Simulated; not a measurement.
# LiAg with a Ag vacancy: spectral function in the small cell's zone, part 2 of 3

Wanted: the spectral function A(k,E) of LiAg with a Ag vacancy along the parent's path. Spin–orbit coupling is left out of the bands throughout.

DFT, PBEsol, plane-wave PAW, default files, scalar-relativistic.

So far. Step 2 (The host crystal): At -2.5 GPa the cell is away from the equilibrium volume of this level: left free, it would shrink.

## 4. Effective bands

The supercell folds the bands of 8 small cells together. Projecting each state on the small cell's wave vectors undoes that and gives the initial-state part of what angle-resolved photoemission maps, without matrix elements.

input.yaml

```yaml
crystal:
  lattice:
    - [6.336, 0.0, 0.0]
    - [0.0, 6.336, 0.0]
    - [0.0, 0.0, 6.336]
  atoms:
    - { symbol: Ag, position: [0.25, 0.25, 0.25] }
    - { symbol: Ag, position: [0.25, 0.25, 0.75] }
    - { symbol: Ag, position: [0.25, 0.75, 0.25] }
    - { symbol: Ag, position: [0.25, 0.75, 0.75] }
    - { symbol: Ag, position: [0.75, 0.25, 0.75] }
    - { symbol: Ag, position: [0.75, 0.75, 0.25] }
    - { symbol: Ag, position: [0.75, 0.75, 0.75] }
    - { symbol: Li, position: [0.0, 0.0, 0.0] }
    - { symbol: Li, position: [0.0, 0.0, 0.5] }
    - { symbol: Li, position: [0.0, 0.5, 0.0] }
    - { symbol: Li, position: [0.0, 0.5, 0.5] }
    - { symbol: Li, position: [0.5, 0.0, 0.0] }
    - { symbol: Li, position: [0.5, 0.0, 0.5] }
    - { symbol: Li, position: [0.5, 0.5, 0.0] }
    - { symbol: Li, position: [0.5, 0.5, 0.5] }
kpoints:
  mp_grid: { grid: [6, 6, 6] }
scf:
  occupations: { method: fermi_dirac, width: 0.05 }
  n_extra_bands: 17
hamiltonian:
  xc: pbesol
  pseudopotentials: { kind: paw }
output:
  forces: true
  stress: true
  dos:
    projected: true
    de: 0.05
    e_range: [-30, 12]
    method: { smearing: { sigma: 0.1, scheme: gaussian } }
  eigenstates:
    kpoints:
      - [0.0, 0.0, 0.0]
      - [0.0, 0.16666667, 0.0]
      - [0.0, 0.33333333, 0.0]
      - [0.0, 0.5, 0.0]
      - [0.0, -0.33333333, 0.0]
      - [0.0, -0.16666667, 0.0]
      # [... 31 more points ...]
      - [0.0, 0.0, 0.33333333]
      - [0.0, 0.0, 0.16666667]
    e_range: [-9.0, 4.0]
    unfold: { supercell_matrix: [[2, 0, 0], [0, 2, 0], [0, 0, 2]] }
```

On the command line:

```console
$ dft run input.yaml --threads 2 --pin off --max-ram 6144MiB --backend cpu --events-out ev --progress --plain --runs-dir out
```

Numbers of over 12 decimals in the logs are rounded to 6 here.

The program printed:

```text
[...]
Crystal: 15 atoms, lattice volume = 254.358 Å³
Basis set: ecut = 420 eV, 4945 PW (Γ), exchange–correlation on 90×90×90 points (8 copies of the dense FFT grid, shifted against one another)
Bands: 96, of which v1, the nominal top of the filled ones, is band 79 counted from 1 (78 counted from 0)
Symmetry: 48 space group operations
[...]
k-points: 20 of 216
[...]
SCF iter   1: F=—  HF=-54281.863075 eV  |F-HF|=—  |Δ(HF+E_count)|=         —  Δρ=5.33e-3  dr2=6.96e-2  ethr=1.77e-3  ⟨swp⟩=5.7  Hψ=6320  notcnv=0  defer=38
[...]
SCF iter   8: F=-54281.839125 eV  HF=-54281.839125 eV  |F-HF|=6.18e-10  |Δ(HF+E_count)|=   2.82e-8  Δρ=1.08e-6  dr2=3.65e-9  ethr=6.37e-11  ⟨swp⟩=10.8  Hψ=8783  notcnv=0
SCF 1 converged in 8 iterations: F = -54281.839125 eV  dr2 = 3.65e-9
[...]
NSCF: frozen V_eff on 39 k-points
SCF converged after 8 iterations
Free energy (F): -54281.839125 eV
[...]
Internal energy: -54281.794430 eV  (E = F + TS)
E sigma→0 (E₀):  -54281.816777 eV
Entropy (-TS):   -0.044695 eV (-2.980 meV/atom)
Fermi energy:    8.832585 eV
[...]
--- Forces (eV/Å), atoms counted from 1 ---
  atom   1  Ag     0.00000000    -0.00000000     0.00000000
  atom   2  Ag     0.00000000     0.00000000     0.00000000
  atom   3  Ag     0.00000000     0.00000000     0.00000000
  atom   4  Ag     0.00000000     0.00000000    -0.00000000
  atom   5  Ag     0.00000000    -0.00000000    -0.00000000
  atom   6  Ag     0.00000000     0.00000000     0.00000000
  atom   7  Ag     0.00000000     0.00000000     0.00000000
  atom   8  Li    -0.02037022     0.02037022     0.02037022
  atom   9  Li    -0.02037022     0.02037022    -0.02037022
  atom  10  Li    -0.02037022    -0.02037022     0.02037022
  atom  11  Li    -0.02037022    -0.02037022    -0.02037022
  atom  12  Li     0.02037022     0.02037022     0.02037022
  atom  13  Li     0.02037022     0.02037022    -0.02037022
  atom  14  Li     0.02037022    -0.02037022     0.02037022
  atom  15  Li     0.02037022    -0.02037022    -0.02037022
  max |Σ_I F_I| component: 2.08e-17 eV/Å
--- Stress (GPa, compression-positive) ---
       -2.269716       0.000000       0.000000
        0.000000      -2.269716       0.000000
        0.000000       0.000000      -2.269716
  P = ⅓ Tr σ = -2.2697 GPa (-22.697 kbar)
--- Band table (eV; the first three rows and the last of 20) ---
  k-point 0: bands = [... 75 lower, 7.5952, 7.5952, 7.7291, 8.8692, 8.8692, 8.8692, 9.4780, 9.4780, ... 13 higher]
  k-point 1: bands = [... 75 lower, 7.7004, 7.7004, 8.3784, 8.8059, 8.8840, 8.8840, 9.1137, 9.5483, ... 13 higher]
  k-point 2: bands = [... 75 lower, 7.7425, 7.9537, 7.9537, 8.5502, 8.7711, 8.7711, 9.9062, 9.9062, ... 13 higher]
  k-point 19: bands = [... 75 lower, 5.8490, 5.8490, 5.8490, 7.7102, 12.5847, 12.5847, 12.8035, 12.8035, ... 13 higher]
```

Run time: 47 s. Hardware: 2 threads of Arm Neoverse V1, shared host; peak memory 0.93 GiB.

This step gave:

- pressure: -2.270 GPa
- zero of energy: Fermi level
- share of occupied states in no projected shell: 0.0166 of the occupied states in the window
- DOS at the Fermi level: 5.555 states/eV/cell

A(k,E), total over k along the path and E. Zero: Fermi level.

Values in eV⁻¹, 12 rows by 16 columns, each cell a mean:
```
0.01 0.28 0.03 0.07 0.24 0.36 0.02 0.02 0.02 0.25 0.09 0.48 0.09 0.03 0.44 0.41
0.02 0.13 0.09 0.23 0.80 0.16 0.03 0.03 0.02 0.14 0.08 0.47 0.22 0.08 0.17 1.10
0.03 0.22 0.24 0.88 0.79 0.08 0.03 0.03 0.03 0.24 0.05 0.28 0.59 0.10 0.10 0.60
0.04 0.08 1.04 0.70 0.26 0.10 0.04 0.04 0.08 0.23 0.05 0.12 0.89 0.65 0.06 0.14
0.07 0.12 0.58 0.26 0.20 0.22 0.06 0.07 0.09 0.25 0.10 0.08 0.27 0.42 0.10 0.11
0.18 0.37 0.26 0.18 0.26 0.43 0.18 0.18 0.36 0.24 0.38 0.22 0.18 0.31 0.30 0.28
1.97 1.74 1.18 1.25 1.34 1.55 1.83 1.95 1.30 1.22 1.24 1.25 0.96 1.19 1.20 1.15
1.35 2.02 2.21 2.32 1.98 2.48 1.78 1.36 3.12 2.35 1.22 2.02 2.85 1.69 1.73 2.14
1.69 1.24 1.03 0.81 0.92 0.78 1.52 1.72 0.64 0.78 1.56 1.00 0.63 1.33 1.21 0.90
0.36 0.15 0.13 0.10 0.11 0.10 0.24 0.33 0.10 0.10 0.13 0.11 0.10 0.14 0.12 0.11
0.07 0.05 0.05 0.04 0.04 0.04 0.06 0.07 0.04 0.04 0.05 0.04 0.04 0.05 0.04 0.04
0.03 0.03 0.03 0.02 0.02 0.02 0.03 0.03 0.02 0.02 0.02 0.02 0.02 0.02 0.02 0.02
```
Columns: k along the path (Å⁻¹) from 0 to 7.50 (not evenly spaced); rows upwards: E (eV) from -8.7 to 1.99.

Peaks of A(k,E) at the labelled points: for each region the eleven nearest the zero at most, each over 6 % of that point's highest, less those above the energy where the solved bands run out; weight and spread sum the levels within three half widths or 0.3 eV, so near peaks share levels. Peaks of the spectral function:

```csv
point,weight on,E (eV),A (1/eV),weight near the peak,rms spread of levels (eV)
Γ,total,-6,1.64,1.237,0.266
Γ,total,-5.3,2.688,1.803,0.141
Γ,total,-4.04,3.642,2.661,0.091
X,total,-5.18,2.187,1.778,0.19
X,total,-4.46,2.906,2.732,0.251
X,total,-1.94,1.139,0.601,0
X,total,-1.22,1.958,1.255,0.057
M,total,-5.14,2.113,1.731,0.194
M,total,-4.38,2.861,2.207,0.167
M,total,-3.48,1.186,0.596,0.038
M,total,-1.18,0.197,0.07,0.062
M,total,0.04,1.764,1,0
M,total,0.64,1.663,0.926,0
R,total,-5.28,3.247,2.67,0.116
R,total,-4.1,1.005,0.446,0.031
R,total,-3.46,2.061,1.224,0.006
```

The DOS has structure finer than the step of the table below, so its rows give means over 0.5 eV, whole bins alone (the curve runs from -7.72 to 6.17 eV). Peaks (eV: height): total -5.03: 58.2, -4.53: 62.4, -4.22: 57.2; Ag 4d -5.03: 53.9, -4.53: 59.7, -4.22: 55.4; Ag 5s -5.33: 2.69, -2.23: 2.35, -1.82: 2.04, -1.23: 2.55; Li 2s -5.03: 1.67, -0.82: 2.17, 0.07: 2.57, 0.88: 1.71; Li 2p* 3.17: 2.14, 4.47: 2.70, 5.08: 2.82, 6.08: 2.67.

* holds the states left over by the projection beside any projected weight of its own, shared among the starred shells. DOS against E, zero at the Fermi level; means over each step; values in states/eV/cell:

```csv
E (eV),total,Ag 4d,Ag 5s,Li 2s,Li 2p*,Ag 5p*
-6.5,8.1e-5,0,3.9e-5,3.7e-5,0,0
-6.0,0.525,0.0660,0.242,0.216,5.0e-4,0.00108
-5.5,10.1,7.52,1.63,0.953,0.0175,0.0224
-5.0,47.1,43.5,2.03,1.33,0.116,0.119
-4.5,53.2,51.0,0.950,1.04,0.129,0.128
-4.0,31.5,29.9,1.01,0.548,0.0513,0.0539
-3.5,6.20,4.02,1.16,0.957,0.0288,0.0402
-3.0,2.51,0.501,1.18,0.771,0.0261,0.0344
-2.5,3.59,0.679,1.72,1.08,0.0572,0.0647
-2.0,3.02,0.494,1.60,0.771,0.0768,0.0766
-1.5,3.15,0.407,1.76,0.751,0.119,0.112
-1.0,3.87,0.315,1.64,1.43,0.254,0.235
-0.5,2.98,0.172,1.04,1.19,0.303,0.273
0.0,5.00,0.191,1.06,2.15,0.846,0.750
0.5,4.96,0.191,1.03,1.79,1.04,0.918
1.0,5.12,0.131,0.625,1.32,1.62,1.42
1.5,4.47,0.112,0.724,1.13,1.33,1.17
2.0,4.98,0.106,0.646,0.950,1.75,1.53
2.5,2.87,0.0497,0.282,0.394,1.14,1.000
3.0,3.79,0.0527,0.545,0.272,1.55,1.36
3.5,3.68,0.0512,0.699,0.406,1.34,1.18
4.0,2.03,0.0239,0.390,0.157,0.780,0.683
4.5,5.01,0.0568,0.915,0.828,1.71,1.50
5.0,4.28,0.0368,0.401,0.451,1.81,1.58
5.5,4.75,0.0451,0.694,0.834,1.69,1.48
```

Sums over each group's atoms; a table of it gives point samples, which can step over narrow peaks. DOS of the group against E, zero at the Fermi level; values in states/eV:

```
E (eV)  Ag1: Ag 4d  Ag2: Ag 4d  Ag4: Ag 4d  Li8: Li 2s  Ag1: Ag 5s  Ag2: Ag 5s  Ag4: Ag 5s
    -7           0           0           0           0           0           0           0
    -6      0.0278      0.0115     0.00297       0.179      0.0433       0.102      0.0501
    -5        17.8        22.6        6.63        1.39       0.707       0.990       0.394
    -4        11.2        14.3        4.66       0.546       0.550       0.372       0.109
    -3       0.147       0.168      0.0954       0.685       0.649       0.311       0.119
    -2       0.129       0.250      0.0789       0.686       0.685       0.480       0.257
    -1      0.0873       0.127      0.0517        1.40       0.474       0.724       0.254
     0      0.0630      0.0868      0.0359        2.16       0.338       0.463       0.210
     1      0.0574      0.0621      0.0135        1.34       0.270       0.278      0.0451
     2      0.0428      0.0554      0.0143       0.978       0.301       0.283       0.130
     3      0.0194      0.0256     0.00713       0.264       0.334       0.192      0.0451
     4     0.00906      0.0115     0.00555       0.163       0.120       0.272      0.0499
     5      0.0158      0.0128     0.00671       0.388      0.0966       0.224      0.0387
     6      0.0163      0.0140     0.00407       0.656       0.126       0.273      0.0547
```

This run's widths, added to any smearing of the DOS itself: Gaussian 0.1 eV, Lorentzian 0.05 eV plus 0.03 an eV of depth. Table of intensity by binding energy, zero at the Fermi level; values in % of the maximum within 13 eV:

```
binding energy (eV)  21.2 eV  100 eV  150 eV  1486.7 eV  5950 eV
               -1.0    0.151   0.161   0.156      0.148    0.168
               -0.5    0.193   0.213   0.203      0.186    0.224
                0.0     1.00    1.47    1.12      0.601     1.42
                0.5     1.29    2.04    1.65      0.965     2.41
                1.0     1.63    2.62    2.16       1.32     3.25
                1.5     1.66    2.63    2.32       1.66     3.71
                2.0     1.97    2.81    2.55       1.97     3.75
                2.5     3.10    4.23    3.82       3.00     5.30
                3.0     3.45    4.17    3.90       3.37     4.82
                3.5     13.0    13.6    13.4       12.8     14.1
                4.0     59.1    59.3    59.3       59.3     59.8
                4.5     99.2    99.1    99.2       99.2     99.2
                5.0     85.6    86.2    86.0       85.7     87.0
                5.5     18.3    19.1    18.8       18.3     19.9
                6.0     3.34    3.53    3.45       3.30     3.68
                6.5     1.44    1.47    1.46       1.44     1.50
                7.0    0.836   0.851   0.846      0.836    0.867
                7.5    0.552   0.561   0.558      0.552    0.571
```

Maxima picked by a test of local sharpness, so broad peaks and shoulders can be missing; peaks within 0.45 eV of a curve's cut are left out. Valence peaks, by row:

```
photon energy (eV)  binding energy (eV)  height (% of the maximum within 13 eV)  main shell  its share (%)
              21.2                 4.95                                   87.19       Ag 4d          99.18
              21.2                 4.55                                     100       Ag 4d          99.36
               100                 4.95                                    87.7       Ag 4d          97.84
               100                 4.55                                     100       Ag 4d           98.6
               100                  2.5                                   4.299       Ag 4d          58.37
               150                 4.95                                   87.58       Ag 4d          98.38
               150                 4.55                                     100       Ag 4d             99
              1487                 4.95                                   87.27       Ag 4d          99.42
              1487                 4.55                                     100       Ag 4d          99.69
              5950                 4.95                                   88.41       Ag 4d          96.77
              5950                 4.55                                     100       Ag 4d          98.29
              5950                  2.5                                     5.4       Ag 5s          53.09
              5950                 2.25                                   5.264       Ag 5s          58.72
              5950                  1.8                                   4.294       Ag 5s          65.28
              5950                  1.3                                   5.063       Ag 5s          69.37
```

Shapes are the site's partial DOS without matrix elements, which overweights lines from ligand s bands. Intensity, Ag L-beta2 against emission energy less the core level's binding energy, zero at the Fermi level; read off at these points:

```csv
emission energy less the core level's binding energy (eV),"intensity, Ag L-beta2 (% of the unpolarised maximum)"
-7.72,17.3
-7.53,19.5
-7.22,23.5
-7.03,26.8
-6.72,32.9
-6.53,38.0
-6.22,47.2
-6.03,54.5
-5.72,66.7
-5.53,75.2
-5.22,87.2
-5.03,93.6
-4.72,99.3
-4.62,99.9
-4.53,99.9
-4.33,97.8
-4.03,90.3
-3.83,83.2
-3.52,71.0
-3.33,62.7
-3.02,51.3
-2.83,44.7
-2.52,36.4
-2.33,31.9
-2.02,26.4
-1.82,23.3
-1.62,20.8
-1.32,17.6
-1.12,15.9
-0.82,13.6
-0.62,12.4
-0.33,10.7
-0.12,9.81
-0.03,9.39
0.17,8.61
0.38,7.92
0.68,7.02
0.88,6.50
1.18,5.82
1.38,5.42
```

Window up to 6.2 eV. Shell moments, by row:

| element | shell | occupied states an atom | centre of occupied part (eV) | rms width of occupied part (eV) | centre up to the window's top (eV) | rms width up to the window's top (eV) |
| --- | --- | --- | --- | --- | --- | --- |
| Ag | 5s | 1.178 | -2.953 | 1.697 | -1.087 | 3.223 |
| Ag | 5p* | 0.1037 | -1.807 | 1.751 | 2.887 | 2.308 |
| Ag | 4d | 9.899 | -4.535 | 0.5731 | -4.488 | 0.8091 |
| Li | 2s | 0.7481 | -2.771 | 1.818 | -0.4174 | 3.16 |
| Li | 2p* | 0.09419 | -1.681 | 1.717 | 2.935 | 2.253 |

(Continued in part 3 of 3.)

[Logs are printed without paths, hosts, clocks, repeated set-up lines and the standing remarks that a program may print on its own settings, such as how far it seeks lower states.]

[Hosts, paths, dates, database ids (printed as entryN), source tags and the programs' standing remarks are cut or masked in the printed files.]

[Maps of the electrostatic potential energy from the program leave out the sawtooth potential of an applied field or a dipole correction, so their vacuum need not be flat; work functions include it.]
